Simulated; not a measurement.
# Optical spectrum of SiC (Moissanite 3C), level by level

Aim: to see which settings the spectrum of SiC (Moissanite 3C) depends on, and what each costs.

Main program and level: unnamed code; DFT, PBE, plane-wave PAW, default files, scalar-relativistic, independent-particle optical response without local fields.

The experiments to compare with:

For SiC, 3C (beta, cubic zinc blende) (literature average; scatter up to 0.2), “Infrared properties of SiC particles” (1999, arxiv:astro-ph/9903031) quotes earlier work: ε∞ (high-frequency dielectric constant) 6.49 [average of published experimental values; polytype label garbled in the row, 3C inferred …].

In doubt: masses and optical values from hybrid runs of this build are listed as unsure, which bears on optical spectra.

## (1) The structure

Symmetry: F-43m, No. 216, cubic system. Conventional cell: a = 4.358 Å, b = 4.358 Å, c = 4.358 Å, α = 90.00°, β = 90.00°, γ = 90.00°. Si has 4 C at 1.89 Å nearest. C has 4 Si at 1.89 Å nearest. Farther neighbours are not listed.

## (2) Spectrum

With the density converged, the vertical transitions are summed over the zone.

Input file input.yaml:

```yaml
crystal:
  lattice:
    - [0.0, 2.179, 2.179]
    - [2.179, 0.0, 2.179]
    - [2.179, 2.179, 0.0]
  atoms:
    - { symbol: Si, position: [0.0, 0.0, 0.0] }
    - { symbol: C, position: [0.75, 0.75, 0.75] }
kpoints:
  mp_grid: { grid: [9, 9, 9] }
scf:
  occupations: { method: fixed }
hamiltonian:
  xc: pbe
  pseudopotentials: { kind: paw }
output:
  optics:
    e_range: [0, 20]
    de: 0.05
    sigma: 0.1
    nscf_kmesh: { grid: [12, 12, 12] }
    bands: { spectra_wanted_up_to: 20 }
```

On the command line:

```bash
$ dft run input.yaml --threads 4 --pin off --max-ram 8192MiB --backend cpu --events-out ev --progress --plain --runs-dir out
```

Numbers of over 12 decimals in the logs are rounded to 6 here.

Log:

```text
[...]
Crystal: 2 atoms, lattice volume = 20.692 Å³
Basis set: ecut = 420 eV, 411 PW (Γ)
Bands: 8, of which v1, the nominal top of the filled ones, is band 4 counted from 1 (3 counted from 0)
[...]
Space group: F-43m (ITA 216), of the structure as read, at distance tolerance 2.7e-5 Å
k-points: 35 of 729 (time reversal used)
[...]
preconditioner: auto → none  [insulator: Δε(μ)=1.481 eV  Ē_g=14.040 eV  n_scr=0 (ndim 8)  ℏωp=23.1 eV  f_vac=0.000  ε∞_Penn≈3.7]
[...]
SCF 1 converged in 7 iterations: F = -887.156686 eV  dr2 = 2.96e-13
[...]
SCF converged after 7 iterations
Free energy (F): -887.156686 eV
[...]
Fermi energy:    9.479876 eV
[...]
(head of the table of spectra)
# eps_inf(xx yy zz) = 7.194730 7.194730 7.194730
# eps_inf_bands = all
# eps_inf_summed_bands(xx yy zz) = 7.169348 7.169348 7.169348
# eps_inf_completed(xx yy zz) = 7.194730 7.194730 7.194730
# k_sum = mesh_cells
# eps2_relative_error = 0.0009
# eps_inf_relative_error = 0.0037
# f_sum_n_eff(xx yy zz) = 6.793544 6.793544 6.793544 of n_electrons = 8.000000
# f_sum_n_eff_momentum_only(xx yy zz) = 7.917988 7.917988 7.917988
# n_bands = 16
# n_bands_set_by = photon_energy
# valid_up_to_ev = 28.586815
# evaluated_top_ev = 49.500000
# all_electron_strengths = true
# band_completion = completed
# lanczos_steps = 7
# wanted_up_to_ev = 20.000000
# change_inside_cells = 0.0007 (estimated)
```

The job ended after 2.9 s (4 threads of Arm Neoverse V2, shared host; peak memory 0.46 GiB).

Numbers from this step:

| Item | Value |
| --- | --- |
| electronic dielectric constant ε∞, mean over x, y and z (by symmetry where fewer were run) | 7.195 |
| absorption onset, first axis (α over 10⁴ cm⁻¹, or the direct gap if that lies higher) | 4.545 eV |
| main peak of Im epsilon, first axis | 6.871 eV |
| least direct gap on the mesh | 4.545 eV |
| bands summed | 16 |
| spectra valid up to | 28.59 eV |
| program's estimate of the k-sum error in Im epsilon | 0.09 % |
| electrons in the f-sum | 6.794 |

The Im ε, any direction has structure finer than the step of the table below, so its rows give means over 1 eV, whole bins alone (the curve runs from 0 to 20 eV). Peaks (eV: height): 6.8: 27.4, 8.2: 16.9.

The Im ε, any direction by photon energy; means over each step:

```csv
photon energy (eV),"Im ε, any direction"
3,0
4,0.00902
5,3.15
6,10.9
7,20.0
8,12.5
9,10.3
10,5.93
11,3.59
12,2.66
13,1.91
14,1.43
15,1.17
16,0.793
17,0.532
18,0.441
19,0.335
```

## (3) Base functional on a coarse mesh, 9×9×9

A hybrid is affordable only on a coarse mesh and without interpolation, so the base functional is run as a yardstick in that way too.

input.yaml, the sections that differ from step 2:

```yaml
kpoints:
  mp_grid: { grid: [6, 6, 6] }
scf:
  occupations: { method: fixed }
  n_extra_bands: 12
output:
  optics:
    e_range: [0, 15]
    de: 0.05
    sigma: 0.2
    nscf_kmesh: { grid: [9, 9, 9] }
    kdotp_interpolation: "off"
    bands: scf
# crystal, hamiltonian: as in step 2
```

Log:

```text
[...]
Crystal: 2 atoms, lattice volume = 20.692 Å³
Basis set: ecut = 420 eV, 411 PW (Γ)
Bands: 16, of which v1, the nominal top of the filled ones, is band 4 counted from 1 (3 counted from 0)
[...]
k-points: 16 of 216 (time reversal used)
[...]
SCF 1 converged in 6 iterations: F = -887.146516 eV  dr2 = 4.25e-12
[...]
SCF converged after 6 iterations
Free energy (F): -887.146516 eV
[...]
Fermi energy:    9.487151 eV
[...]
(head of the table of spectra)
# eps_inf(xx yy zz) = 7.253937 7.253937 7.253937
# eps_inf_bands = summed_by_request
# eps_inf_summed_bands(xx yy zz) = 7.253937 7.253937 7.253937
# k_sum = mesh_points (output.optics.kdotp_interpolation: off)
# eps_inf_relative_error = 0.0212
# f_sum_n_eff(xx yy zz) = 6.807769 6.807769 6.807769 of n_electrons = 8.000000
# f_sum_n_eff_momentum_only(xx yy zz) = 7.937214 7.937214 7.937214
# n_bands = 16
# valid_up_to_ev = 28.532522
# evaluated_top_ev = 50.000000
# all_electron_strengths = true
```

It took 0.91 s on 4 threads; peak memory 0.25 GiB; 2.5 s of CPU time.

Read-outs, printed or worked out from the files:

* electronic dielectric constant ε∞, mean over x, y and z (by symmetry where fewer were run): 7.254
* least direct gap on the mesh: 4.621 eV
* spectra valid up to: 28.53 eV
* electrons in the f-sum: 6.808

The sum runs over mesh points 0.28 Å⁻¹ apart with no interpolation, so peaks are partly noise of the mesh and static values carry its error.

The runs together. The Im ε by photon energy; read off at these points:

| photon energy (eV) | base run | base functional on a coarse mesh, 9×9×9 |
| --- | --- | --- |
| 4.00 | 0 | 1.6e-4 |
| 4.50 | 0.210 | 1.75 |
| 5.00 | 3.14 | 3.75 |
| 5.50 | 6.08 | 6.12 |
| 6.00 | 10.7 | 10.2 |
| 6.50 | 18.9 | 18.2 |
| 6.85 | 27.4 | 21.7 |
| 7.00 | 25.0 | 27.3 |
| 7.50 | 8.81 | 11.3 |
| 8.00 | 11.9 | 6.49 |
| 8.15 | 16.9 | 11.1 |
| 8.50 | 14.8 | 14.5 |
| 9.00 | 9.75 | 15.3 |
| 9.50 | 7.64 | 7.56 |
| 10.00 | 5.83 | 7.81 |
| 10.50 | 4.41 | 2.92 |
| 11.00 | 3.57 | 2.96 |
| 11.50 | 2.78 | 1.91 |
| 12.00 | 2.88 | 2.80 |
| 12.50 | 2.26 | 2.89 |
| 13.00 | 1.94 | 2.90 |
| 13.50 | 1.55 | 1.75 |
| 14.00 | 1.45 | 1.43 |
| 14.50 | 1.33 | 1.55 |
| 15.00 | 1.17 | 0.772 |
| 15.50 | 1.00 | - |
| 16.00 | 0.771 | - |
| 16.50 | 0.607 | - |
| 17.00 | 0.523 | - |
| 17.50 | 0.479 | - |
| 18.00 | 0.439 | - |
| 18.50 | 0.417 | - |
| 19.00 | 0.331 | - |
| 19.50 | 0.264 | - |
| 20.00 | 0.243 | - |

ε∞ goes from 7.19 to 7.25 and the least direct gap goes from 4.55 to 4.62 eV, in 32 % of the base run's time. The lines are 0.2 eV wide here and 0.1 eV there, which moves peaks by itself. This run lacks the estimate for the higher bands; the summed bands alone gave 7.17 in the other.

## (4) Hybrid HSE06

A hybrid functional mixes in exact exchange, which opens the gap towards quasiparticle values at a higher cost.

This step: DFT, HSE06, plane-wave PAW, default files, scalar-relativistic, independent-particle optical response without local fields.

input.yaml, the sections that differ from step 3:

```yaml
hamiltonian:
  xc: hse06
  pseudopotentials: { kind: paw }
output:
  optics:
    e_range: [0, 15]
    de: 0.05
    sigma: 0.2
    nscf_kmesh: { grid: [10, 10, 10] }
    bands: scf
# crystal, kpoints, scf: as in step 3
```

Log:

```text
[...]
Crystal: 2 atoms, lattice volume = 20.692 Å³
Basis set: ecut = 420 eV, 411 PW (Γ)
Bands: 16, of which v1, the nominal top of the filled ones, is band 4 counted from 1 (3 counted from 0)
[...]
k-points: 16 of 216 (time reversal used)
[...]
SCF 3 converged in 6 iterations: F = -887.782855 eV  dr2 = 3.98e-12
[...]
Free energy (F): -887.782855 eV
[...]
Fermi energy:    8.875578 eV
[...]
(head of the table of spectra)
# eps_inf(xx yy zz) = 5.962578 5.962578 5.962578
# eps_inf_bands = summed_by_request
# eps_inf_summed_bands(xx yy zz) = 5.962578 5.962578 5.962578
# k_sum = mesh_points (a hybrid's exchange is known at the k-points alone)
# f_sum_n_eff(xx yy zz) = 7.687434 7.687434 7.687434 of n_electrons = 8.000000
# f_sum_n_eff_momentum_only(xx yy zz) = 7.002948 7.002948 7.002948
# n_bands = 16
# valid_up_to_ev = 16.982486
# evaluated_top_ev = 54.000000
# all_electron_strengths = true
```

Wall time 2 min (4 threads); peak memory 0.57 GiB.

Numbers from this step:

- electronic dielectric constant ε∞, mean over x, y and z (by symmetry where fewer were run): 5.963
- least direct gap on the mesh: 5.721 eV
- spectra valid up to: 16.98 eV
- electrons in the f-sum: 7.687

The sum runs over mesh points 0.25 Å⁻¹ apart with no interpolation, so peaks are partly noise of the mesh and static values carry its error.

The Im ε has structure finer than the step of the table below, so its rows give means over 0.5 eV, whole bins alone (the curve runs from 0 to 15 eV). Peaks (eV: height): yardstick 6.25: 18.9, 7.00: 27.3, 9.05: 15.9; hybrid HSE06 7.65: 18.3, 8.25: 25.0, 10.10: 17.7.

The runs together. Im ε against photon energy; means over each step:

```
photon energy (eV)  yardstick  hybrid HSE06
               3.5          0             0
               4.0    0.00838             0
               4.5       1.49             0
               5.0       4.08        2.7e-4
               5.5       6.77         0.370
               6.0       11.3          2.54
               6.5       17.4          3.76
               7.0       22.2          7.08
               7.5       11.6          12.9
               8.0       8.24          17.3
               8.5       14.3          17.9
               9.0       14.1          5.77
               9.5       7.86          10.8
              10.0       6.99          16.4
              10.5       3.12          8.68
              11.0       2.78          7.97
              11.5       1.83          4.86
              12.0       2.46          3.04
              12.5       2.87          2.61
              13.0       2.68          2.43
              13.5       1.65          4.00
              14.0       1.41          3.40
              14.5       1.42          1.59
```

Against “base functional on a coarse mesh, 9×9×9”: ε∞ goes from 7.25 to 5.96 and the least direct gap goes from 4.62 to 5.72 eV, at 131 times that run's time.

## (5) Functional r2SCAN

r2SCAN is a meta-GGA; through the kinetic-energy density it tends to open gaps somewhat over a GGA.

This step: DFT, r2SCAN, plane-wave PAW, default files, scalar-relativistic, independent-particle optical response without local fields.

Input file input.yaml:

```yaml
crystal:
  lattice:
    - [0.0, 2.179, 2.179]
    - [2.179, 0.0, 2.179]
    - [2.179, 2.179, 0.0]
  atoms:
    - { symbol: Si, position: [0.0, 0.0, 0.0] }
    - { symbol: C, position: [0.75, 0.75, 0.75] }
kpoints:
  mp_grid: { grid: [9, 9, 9] }
scf:
  occupations: { method: fixed }
hamiltonian:
  xc: r2scan
  pseudopotentials: { kind: paw }
output:
  optics:
    e_range: [0, 20]
    de: 0.05
    sigma: 0.1
    nscf_kmesh: { grid: [12, 12, 12] }
    bands: { spectra_wanted_up_to: 20 }
```

Log:

```text
[...]
Crystal: 2 atoms, lattice volume = 20.692 Å³
Basis set: ecut = 500 eV, 531 PW (Γ), exchange–correlation on 96×96×96 points (64 copies of the dense FFT grid, shifted against one another)
Bands: 8, of which v1, the nominal top of the filled ones, is band 4 counted from 1 (3 counted from 0)
[...]
k-points: 35 of 729 (time reversal used)
[...]
SCF 1 converged in 9 iterations: F = -891.333666 eV  dr2 = 6.48e-13
[...]
SCF converged after 9 iterations
Free energy (F): -891.333666 eV
[...]
Fermi energy:    9.361508 eV
[...]
(head of the table of spectra)
# eps_inf(xx yy zz) = 6.538942 6.538942 6.538942
# eps_inf_bands = all
# eps_inf_summed_bands(xx yy zz) = 6.515288 6.515288 6.515288
# eps_inf_completed(xx yy zz) = 6.538942 6.538942 6.538942
# k_sum = mesh_cells
# eps2_relative_error = 0.0009
# eps_inf_relative_error = 0.0038
# f_sum_n_eff(xx yy zz) = 7.173068 7.173068 7.173068 of n_electrons = 8.000000
# f_sum_n_eff_momentum_only(xx yy zz) = 7.534175 7.534175 7.534175
# n_bands = 16
# n_bands_set_by = photon_energy
# valid_up_to_ev = 30.094839
# evaluated_top_ev = 52.200000
# all_electron_strengths = true
# band_completion = completed
# lanczos_steps = 7
# wanted_up_to_ev = 20.000000
# change_inside_cells = 0.0004 (estimated)
```

Wall time 4.3 s (4 threads); peak memory 0.53 GiB.

Numbers from this step:

| Property | Result |
| --- | --- |
| electronic dielectric constant ε∞, mean over x, y and z (by symmetry where fewer were run) | 6.539 |
| absorption onset, first axis (α over 10⁴ cm⁻¹, or the direct gap if that lies higher) | 5.046 eV |
| main peak of Im epsilon, first axis | 7.484 eV |
| least direct gap on the mesh | 5.046 eV |
| spectra valid up to | 30.09 eV |
| electrons in the f-sum | 7.173 |

The Im ε has structure finer than the step of the table below, so its rows give means over 0.5 eV, whole bins alone (the curve runs from 0 to 20 eV). Peaks (eV: height): base run 6.85: 27.4, 8.15: 16.9; functional r2SCAN 7.50: 25.0, 8.75: 16.2.

The runs together. The Im ε by photon energy; means over each step:

```
photon energy (eV)  base run  functional r2SCAN
               4.0         0                  0
               4.5     0.565                  0
               5.0      3.15              0.494
               5.5      6.17               2.76
               6.0      10.6               5.31
               6.5      19.2               9.18
               7.0      23.1               15.5
               7.5      9.60               23.2
               8.0      12.7               10.5
               8.5      14.3               10.5
               9.0      9.90               14.5
               9.5      7.68               10.2
              10.0      5.88               7.92
              10.5      4.47               6.21
              11.0      3.58               4.77
              11.5      2.84               3.76
              12.0      2.79               3.10
              12.5      2.28               2.77
              13.0      1.92               2.48
              13.5      1.57               2.05
              14.0      1.43               1.73
              14.5      1.31               1.49
              15.0      1.17               1.37
              15.5      1.01               1.22
              16.0     0.782               1.10
              16.5     0.613              0.942
              17.0     0.526              0.747
              17.5     0.479              0.589
              18.0     0.440              0.513
              18.5     0.411              0.466
              19.0     0.331              0.429
              19.5     0.266              0.396
```

ε∞ goes from 7.19 to 6.54, the least direct gap goes from 4.55 to 5.05 eV, the onset goes from 4.55 to 5.05 eV and the main peak goes from 6.87 to 7.48 eV, at 1.5 times the base run's time.

## (6) Functional LDA

Another local or semilocal functional on the same cell shows how much of the result is the choice of functional.

This step: DFT, LDA, plane-wave PAW, default files, scalar-relativistic, independent-particle optical response without local fields.

input.yaml: that of step 5 with these lines changed.

```diff
@@ -13,3 +13,3 @@
 hamiltonian:
-  xc: r2scan
+  xc: lda
   pseudopotentials: { kind: paw }
```

Log:

```text
[...]
Crystal: 2 atoms, lattice volume = 20.692 Å³
Basis set: ecut = 420 eV, 411 PW (Γ)
Bands: 8, of which v1, the nominal top of the filled ones, is band 4 counted from 1 (3 counted from 0)
[...]
k-points: 35 of 729 (time reversal used)
[...]
SCF 1 converged in 7 iterations: F = -852.194501 eV  dr2 = 1.10e-12
[...]
SCF converged after 7 iterations
Free energy (F): -852.194501 eV
[...]
Fermi energy:    9.244297 eV
[...]
(head of the table of spectra)
# eps_inf(xx yy zz) = 7.297303 7.297303 7.297303
# eps_inf_bands = all
# eps_inf_summed_bands(xx yy zz) = 7.271230 7.271230 7.271230
# eps_inf_completed(xx yy zz) = 7.297303 7.297303 7.297303
# k_sum = mesh_cells
# eps2_relative_error = 0.0009
# eps_inf_relative_error = 0.0037
# f_sum_n_eff(xx yy zz) = 6.763480 6.763480 6.763480 of n_electrons = 8.000000
# f_sum_n_eff_momentum_only(xx yy zz) = 7.929156 7.929156 7.929156
# n_bands = 16
# n_bands_set_by = photon_energy
# valid_up_to_ev = 28.493361
# evaluated_top_ev = 49.050000
# all_electron_strengths = true
# band_completion = completed
# lanczos_steps = 7
# wanted_up_to_ev = 20.000000
# change_inside_cells = 0.0007 (estimated)
```

Run time: 3 s. Hardware: 4 threads; peak memory 0.46 GiB; 10 s of CPU time.

This step gave:

```
electronic dielectric constant ε∞, mean over x, y and z (by symmetry where fewer were run) : 7.297
absorption onset, first axis (α over 10⁴ cm⁻¹, or the direct gap if that lies higher)      : 4.510 eV
main peak of Im epsilon, first axis                                                        : 6.807 eV
least direct gap on the mesh                                                               : 4.510 eV
spectra valid up to                                                                        : 28.49 eV
electrons in the f-sum                                                                     : 6.763
```

(Part 1 of 2 ends here.)

[Logs are printed without paths, hosts, clocks, repeated set-up lines and the standing remarks that a program may print on its own settings, such as how far it seeks lower states.]

[Hosts, paths, dates, database ids (printed as entryN), source tags and the programs' standing remarks are cut or masked in the printed files.]
